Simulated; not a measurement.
Computed results, one entry a study.

```xyz
3
Lattice="3.017 0.000 0.000 -1.509 2.613 0.000 0.000 0.000 3.185" Properties=species:S:1:pos:R:3 pbc="T T T" subject="TiB2 (P6/mmm): phonons and vibrational spectra" method="DFT PBEsol, scalar-relativistic, plane waves, PAW; PAW set soft_1" program="unnamed code" settings_of_one_run="cutoff 420 eV, 21×21×16 k-mesh, 3×3×4 q-mesh, Methfessel-Paxton occupations, smearing width 0.2 eV, PAW set soft 1" cost="4 runs, 7 min in all on 8 threads of Intel Xeon at 2.70GHz, shared host (the runs of this entry)" notes="The program’s warnings: phonon interpolation lacks quadrupole term. With no gap, or one that is small against the smearing, the frequencies hang on the k mesh and the smearing, most of all near Kohn anomalies. The PAW files were made for PBE and serve the other functionals too. These are harmonic frequencies at zero temperature: anharmonic shifts, linewidths and thermal expansion are left out." space_group_after_relaxation_within_0p01_a="P6/mmm" volume_per_atom="8.37 Å³" electronic_character="no gap on this mesh" highest_optical_mode_at_the_zone_centre_no_lo_to_term="900 cm⁻¹" lowest_optical_zone_centre_mode="526 cm⁻¹" lowest_mode_on_the_q_mesh_acoustic_modes_at_gamma_apart="193 cm⁻¹" highest_frequency_on_the_path_or_at_a_solved_wavevector="921 cm⁻¹" zero_point_energy_per_atom="104 meV" heat_capacity_at_300_k="14.4 J/(mol atoms K)" vibrational_entropy_at_300_k="9.18 J/(mol atoms K)" debye_temperature_second_moment="1115 K" imaginary_modes_on_the_3x3x4_q_mesh="none"
Ti    0.000    0.000    0.000
B     0.000    1.742    1.592
B     1.509    0.871    1.592
```

[Logs are printed without paths, hosts, clocks, repeated set-up lines and the standing remarks that a program may print on its own settings, such as how far it seeks lower states.]

[Hosts, paths, dates, database ids (printed as entryN), source tags and the programs' standing remarks are cut or masked in the printed files.]
